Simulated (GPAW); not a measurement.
## LiCl (Fm-3m): changed settings of a GW run in GPAW

What do changed inputs do to GW on LiCl (Fm-3m)?

Main program and level: GPAW 26.7.0; LDA and many-body steps on it, plane waves.

The database entry behind the starting cell differs from later determinations by our own check (0.1 to 0.3 % short, probably kX units), so it need not match the best structure at ambient conditions.

## (1) The structure

It takes space group Fm-3m (No. 225, cubic). The conventional cell has a = 5.130 Å, b = 5.130 Å, c = 5.130 Å, α = 90.00°, β = 90.00°, γ = 90.00°. Li has 6 Cl at 2.56 Å nearest. Cl has 6 Li at 2.56 Å nearest. Farther neighbours and most contacts between anions are not listed.

As a file:

```xyz
2
Lattice="0.0000 2.5648 2.5648 2.5648 0.0000 2.5648 2.5648 2.5648 0.0000" Properties=species:S:1:pos:R:3 pbc="T T T"
Li    0.0000    0.0000    0.0000
Cl    2.5648    2.5648    2.5648
```

The cell and positions come from the Crystallography Open Database and are kept as given unless a step says otherwise.

## (2) Base

This step: GPAW 26.7.0; G0W0 on LDA, plane waves, PAW.

Now the one-shot GW correction: screening in the RPA, then the self-energy of the levels asked for.

Contents of run.py:

```python
import json
import numpy as np
from gpaw.mpi import world
from gpaw.response.g0w0 import G0W0

gw = G0W0('full.gpw',
    filename='gw',
    kpts=[0],
    bands=(2, 6),
    ecut=75,
    nbands=49,
    integrate_gamma='WS',
    ppa=True)
gw.calculate()
res = {mode: {k: v for k, v in r.items() if k != 'sigma_eskwn'}
       for mode, r in gw.all_results.items()}

if world.rank == 0:
    with open('result.json', 'w') as f:
        json.dump(res, f, default=lambda x: x.tolist())
```

Command:

```bash
$ mpirun -n 4 gpaw python run.py
```

Numbers of over 12 decimals in the logs are rounded to 6 here.

Log:

```text
Using integrator: PointIntegrator
FrequencyGridDescriptor(from 0.000+0.000j to 0.000+27.211j eV, 2 points)
Nonperiodic BCs:  [False False False]
Using integrator: PointIntegrator
FrequencyGridDescriptor(from 0.000+0.000j to 0.000+27.211j eV, 2 points)
Nonperiodic BCs:  [False False False]
  ___  _ _ _
 |   || | | |
 | | || | | |
 |__ ||_____|
 |___|

BZ k-points: Symmetries present (total): 48

  [... matrices ...]
216 k-points: 6 x 6 x 6 Monkhorst-Pack grid + [1/12,1/12,1/12]
16 k-points in the irreducible part of the Brillouin zone
       k-points in crystal coordinates                weights
   0:     0.00000000    0.00000000    0.00000000          1/216
   1:     0.16666667    0.16666667    0.00000000          6/216
   2:     0.16666667    0.16666667    0.16666667          8/216
   3:     0.33333333    0.16666667    0.16666667         12/216
   4:     0.33333333    0.33333333   -0.33333333         12/216
   5:     0.33333333    0.33333333    0.00000000          6/216
   6:     0.33333333    0.33333333    0.16666667         24/216
   7:     0.33333333    0.33333333    0.33333333          8/216
   8:     0.50000000    0.33333333   -0.33333333         24/216
   9:     0.50000000    0.33333333   -0.16666667         12/216
          ...
  15:     0.50000000    0.50000000    0.50000000          4/216

Distributing spins, k-points and bands (1 x 1 x 4) over 4 processes
Number of blocks: 1

Quasi particle states:
k-points (IBZ indices): [0]
Band range: (2, 6)
  [... matrices ...]
Computational parameters:
Plane wave cut-off: 75 eV
Number of bands: 49
Coulomb cutoff: None
Broadening: 0.1 eV

fxc modes: GW
Kernel: RPA
Using Godby-Needs plasmon-pole approximation:
  Fitting energy: i*E0, E0 = 1.000 Hartree
Summing all q:

Calculating screened Coulomb potential
No Coulomb truncation
FrequencyGridDescriptor(from 0.000+0.000j to 0.000+27.211j eV, 2 points)
Removing empty qpoint cache files...

Calculating chi0 body with:
    Ground state adapter containing:
    Number of spins: 1
    Number of kpoints: 216
    Number of irreducible kpoints: 16
    Number of completely occupied states: 4
    Number of partially occupied states: 4
    Occupied states memory: 0.565247 M / cpu

    Linear response parametrization:
    q_c: [1.3877787807814457e-17, 1.3877787807814457e-17, 1.3877787807814457e-17]
    Number of frequency points: 2
    Planewave cutoff: 75.0
    Number of bands: 49
    Number of planewaves: 59
    Broadening (eta): 1e-06
    comm.size: 4
    kncomm.size: 4
    blockcomm.size: 1

    Memory estimate of potentially large arrays:
        chi0_wGG: 0.106232 M / cpu
Integrating chi0 body.

Symmetries of q_c:
    Direct symmetries (Uq -> q): 48
    Indirect symmetries (TUq -> q): 0
In total 48 allowed symmetries.

  [... matrices ...]
16 groups of equivalent kpoints. 92.592593% reduction.

Integral kind: response function
Integrating chi0 head and wings.

Symmetries of q_c:
    Direct symmetries (Uq -> q): 48
    Indirect symmetries (TUq -> q): 0
In total 48 allowed symmetries.

  [... matrices ...]
16 groups of equivalent kpoints. 92.592593% reduction.

Integral kind: response function wings

Calculating chi0 body with:
    Ground state adapter containing:
    Number of spins: 1
    Number of kpoints: 216
    Number of irreducible kpoints: 16
    Number of completely occupied states: 4
    Number of partially occupied states: 4
[... the further q-points ...]

Results:
f:      Occupation numbers
eps:     KS-eigenvalues [eV]
vxc:     KS vxc [eV]
exx:     Exact exchange [eV]
sigma:   Self-energies [eV]
dsigma:  Self-energy derivatives
Z:       Renormalization factors
qp:      QP-energies [eV]

k-point 0 (0): (0.000, 0.000, 0.000)                GW
band       f     eps     vxc     exx   sigma  dsigma       Z      qp
                                                                   GW
   2   1.000   0.540 -17.233 -21.238   2.437  -0.233   0.811  -0.732
   3   1.000   0.540 -17.233 -21.238   2.437  -0.233   0.811  -0.732
   4   0.000   6.526 -11.280  -6.445  -3.345  -0.178   0.849   7.791
   5   0.000  12.163 -10.136  -4.520  -3.611  -0.176   0.850  13.868
```

Elapsed: 29 s, on 4 MPI ranks of Arm Neoverse V1, shared host; peak memory 0.94 GiB; 1.9 min of CPU time.

Numbers from this step:

```
G0W0 gap on the points computed              : 8.522 eV
least direct G0W0 gap on the computed points : 8.522 eV
Z at the valence top                         : 0.8109
Z at the conduction bottom                   : 0.8487
starting gap on the mesh                     : 5.986 eV
k of the valence top                         : 0, 0, 0
k of the conduction bottom                   : 0, 0, 0
```

The gap on the mesh goes from 5.99 eV to 8.52 eV, a correction of +2.54 eV.

## (3) Fit frequency of the plasmon pole

Changes to run.py since step 2:

```diff
@@ -9,6 +9,7 @@
     bands=(2, 6),
-    ecut=75,
-    nbands=49,
+    ecut=100,
+    nbands=76,
     integrate_gamma='WS',
-    ppa=True)
+    ppa=True,
+    E0=15.0)
 gw.calculate()
```

Command:

```bash
$ mpirun -n 4 gpaw python run.py
```

Log:

```text
Using integrator: PointIntegrator
FrequencyGridDescriptor(from 0.000+0.000j to 0.000+15.000j eV, 2 points)
Nonperiodic BCs:  [False False False]
Using integrator: PointIntegrator
FrequencyGridDescriptor(from 0.000+0.000j to 0.000+15.000j eV, 2 points)
Nonperiodic BCs:  [False False False]
  ___  _ _ _
 |   || | | |
 | | || | | |
 |__ ||_____|
 |___|

BZ k-points: Symmetries present (total): 48

  [... matrices ...]
216 k-points: 6 x 6 x 6 Monkhorst-Pack grid + [1/12,1/12,1/12]
16 k-points in the irreducible part of the Brillouin zone
       k-points in crystal coordinates                weights
   0:     0.00000000    0.00000000    0.00000000          1/216
   1:     0.16666667    0.16666667    0.00000000          6/216
   2:     0.16666667    0.16666667    0.16666667          8/216
[...]
9:     0.50000000    0.33333333   -0.16666667         12/216
          ...
  15:     0.50000000    0.50000000    0.50000000          4/216

Distributing spins, k-points and bands (1 x 1 x 4) over 4 processes
Number of blocks: 1

Quasi particle states:
k-points (IBZ indices): [0]
Band range: (2, 6)
  [... matrices ...]
Computational parameters:
Plane wave cut-off: 100 eV
Number of bands: 76
Coulomb cutoff: None
Broadening: 0.1 eV

fxc modes: GW
Kernel: RPA
Using Godby-Needs plasmon-pole approximation:
  Fitting energy: i*E0, E0 = 0.551 Hartree
Summing all q:

Calculating screened Coulomb potential
No Coulomb truncation
FrequencyGridDescriptor(from 0.000+0.000j to 0.000+15.000j eV, 2 points)
Removing empty qpoint cache files...

Calculating chi0 body with:
    Ground state adapter containing:
    Number of spins: 1
    Number of kpoints: 216
    Number of irreducible kpoints: 16
    Number of completely occupied states: 4
    Number of partially occupied states: 4
    Occupied states memory: 0.565247 M / cpu

    Linear response parametrization:
    q_c: [1.3877787807814457e-17, 1.3877787807814457e-17, 1.3877787807814457e-17]
    Number of frequency points: 2
    Planewave cutoff: 100.0
    Number of bands: 76
    Number of planewaves: 65
    Broadening (eta): 1e-06
    comm.size: 4
    kncomm.size: 4
    blockcomm.size: 1

    Memory estimate of potentially large arrays:
        chi0_wGG: 0.128937 M / cpu
Integrating chi0 body.

Symmetries of q_c:
    Direct symmetries (Uq -> q): 48
    Indirect symmetries (TUq -> q): 0
In total 48 allowed symmetries.

  [... matrices ...]
16 groups of equivalent kpoints. 92.592593% reduction.

Integral kind: response function
Integrating chi0 head and wings.

Symmetries of q_c:
    Direct symmetries (Uq -> q): 48
    Indirect symmetries (TUq -> q): 0
In total 48 allowed symmetries.

  [... matrices ...]
16 groups of equivalent kpoints. 92.592593% reduction.

Integral kind: response function wings

Calculating chi0 body with:
    Ground state adapter containing:
    Number of spins: 1
    Number of kpoints: 216
    Number of irreducible kpoints: 16
    Number of completely occupied states: 4
    Number of partially occupied states: 4
[... the further q-points ...]

Results:
f:      Occupation numbers
eps:     KS-eigenvalues [eV]
vxc:     KS vxc [eV]
exx:     Exact exchange [eV]
sigma:   Self-energies [eV]
dsigma:  Self-energy derivatives
Z:       Renormalization factors
qp:      QP-energies [eV]

k-point 0 (0): (0.000, 0.000, 0.000)                GW
band       f     eps     vxc     exx   sigma  dsigma       Z      qp
                                                                   GW
   2   1.000   0.540 -17.233 -21.238   2.311  -0.251   0.799  -0.815
   3   1.000   0.540 -17.233 -21.238   2.311  -0.251   0.799  -0.814
   4   0.000   6.526 -11.280  -6.445  -3.362  -0.188   0.841   7.766
   5   0.000  12.163 -10.136  -4.520  -3.693  -0.201   0.833  13.765
```

Run time: 42 s. Hardware: 4 MPI ranks; peak memory 1.1 GiB; 2.8 min of CPU time.

Numbers from this step:

| Item | Value |
| --- | --- |
| G0W0 gap on the points computed | 8.581 eV |
| least direct G0W0 gap on the computed points | 8.581 eV |
| Z at the valence top | 0.7992 |
| Z at the conduction bottom | 0.8414 |
| starting gap on the mesh | 5.986 eV |
| k of the valence top | 0, 0, 0 |
| k of the conduction bottom | 0, 0, 0 |

Against G0W0 in GPAW (6×6×6 mesh, 49 bands, screening to 75 eV, Godby-Needs plasmon pole), the gap moves by +0.058 eV.

## (4) Unknown treatment of q = 0

Changes to run.py since step 3:

```diff
@@ -11,5 +11,4 @@
     nbands=76,
-    integrate_gamma='WS',
-    ppa=True,
-    E0=15.0)
+    integrate_gamma='analytic',
+    ppa=True)
 gw.calculate()
```

Command:

```bash
$ mpirun -n 4 gpaw python run.py
```

Log:

```text

--- the script ended with ---
KeyError: 'analytic'
```

Run time: 12 s. Hardware: 4 MPI ranks; peak memory 0.48 GiB.

The run stopped with an error after 12 s.

The fault put into this input: unknown treatment of q = 0.

## (5) Side by side

Times are wall times on 4 MPI ranks of Arm Neoverse V1, shared host, good to a factor of about two.

| run | mesh | bands | screening cutoff (eV) | DFT gap (eV) | gap on the mesh (eV) | direct (eV) | time |
| --- | --- | --- | --- | --- | --- | --- | --- |
| base | 6×6×6 | 49 | 75 | 5.986 | 8.522 | 8.522 | 29 s |
| fit frequency of the plasmon pole | 6×6×6 | 76 | 100 | 5.986 | 8.581 | 8.581 | 42 s |

## (6) Outcome

| Property | Result |
| --- | --- |
| base | 8.522 eV |
| fit frequency of the plasmon pole | 8.581 eV |
| known limits | not at the basis limit |

What this shows: Fit frequency of the plasmon pole: +0.058 eV against base (keys changed: ecut_chi, nbands and E0; the shift is their joint effect). Bands and cutoff are finite, so the gap is not at the basis limit. The miss can reach some tenths of an eV and take either sign; the mesh is an error of its own. These stock PAW sets were not made for GW. In the G0W0 runs levels were corrected at 1 k point alone, so a gap called «on the mesh» is the least over those, and an edge elsewhere would be missed.

[Paths, hosts, dates, memory and timing lines, banners, echoed tables and standing remarks are left out of the program output.]

[Logs are printed without paths, hosts, clocks, repeated set-up lines and the standing remarks that a program may print on its own settings, such as how far it seeks lower states.]

[Runs of the session that timed out or met a known fault of the program may be left out.]

[Hosts, paths, dates, database ids (printed as entryN), source tags and the programs' standing remarks are cut or masked in the printed files.]
